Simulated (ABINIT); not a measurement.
An input for ABINIT 10.8.3.22 (patched build) (NbAgO3 (Pm-3m)):

```
acell 3*1.0 Angstrom
rprim 
  4.023986000000 0.000000000000 0.000000000000
  0.000000000000 4.023986000000 0.000000000000
  0.000000000000 0.000000000000 4.023986000000
ntypat 3
znucl 41 47 8
natom 5
typat 1 2 3 3 3
xred 
  0.000000000000 0.000000000000 0.000000000000
  0.500000000000 0.500000000000 0.500000000000
  0.500000000000 0.000000000000 0.000000000000
  0.000000000000 0.500000000000 0.000000000000
  0.000000000000 0.000000000000 0.500000000000
pp_dirpath "pseudos"
pseudos "Nb.upf, Ag.upf, O.upf"
ecut 39
ngkpt 2 2 2
nshiftk 1
shiftk 0 0 0
kptopt 1
chksymbreak 0
istwfk *1
occopt 1
irdwfk 1
optdriver 4
nband 68
gwcalctyp 0
ecutsigx 39
symsigma 1
nkptgw 3
kptgw 
  0.5000000000 0.5000000000 0.0000000000
  0.5000000000 0.0000000000 0.0000000000
  0.0000000000 0.0000000000 0.0000000000
bdgw 
  23 27
  24 28
  23 28
ecuteps 4.2
irdscr 1
ppmodel 1
fftgw 31
indata_prefix "in"
outdata_prefix "out"
tmpdata_prefix "tmp"
```

```sh
abinit run.abi > log
```

Estimate wall time and host memory on 1 MPI rank of Arm Neoverse V1, shared host.

It took 20 s; on shared hardware allow 10 s to 40 s. Peak host memory was 0.51 GiB.

[Paths, hosts, dates, memory and timing lines, banners, echoed tables and standing remarks are left out of the program output.]

[Logs are printed without paths, hosts, clocks, repeated set-up lines and the standing remarks that a program may print on its own settings, such as how far it seeks lower states.]

[Runs of the session that timed out or met a known fault of the program may be left out.]

[Hosts, paths, dates, database ids (printed as entryN), source tags and the programs' standing remarks are cut or masked in the printed files.]

[G0W0 gaps are taken among the corrected bands and points alone; a level outside them can change the order at an edge.]

[Where the unnamed code stands beside ABINIT at settings called matched, ABINIT's density can come from a denser mesh and the files from another edition; pairs whose starting gaps differed by over 0.03 eV were left out, so agreement reads better than it is.]
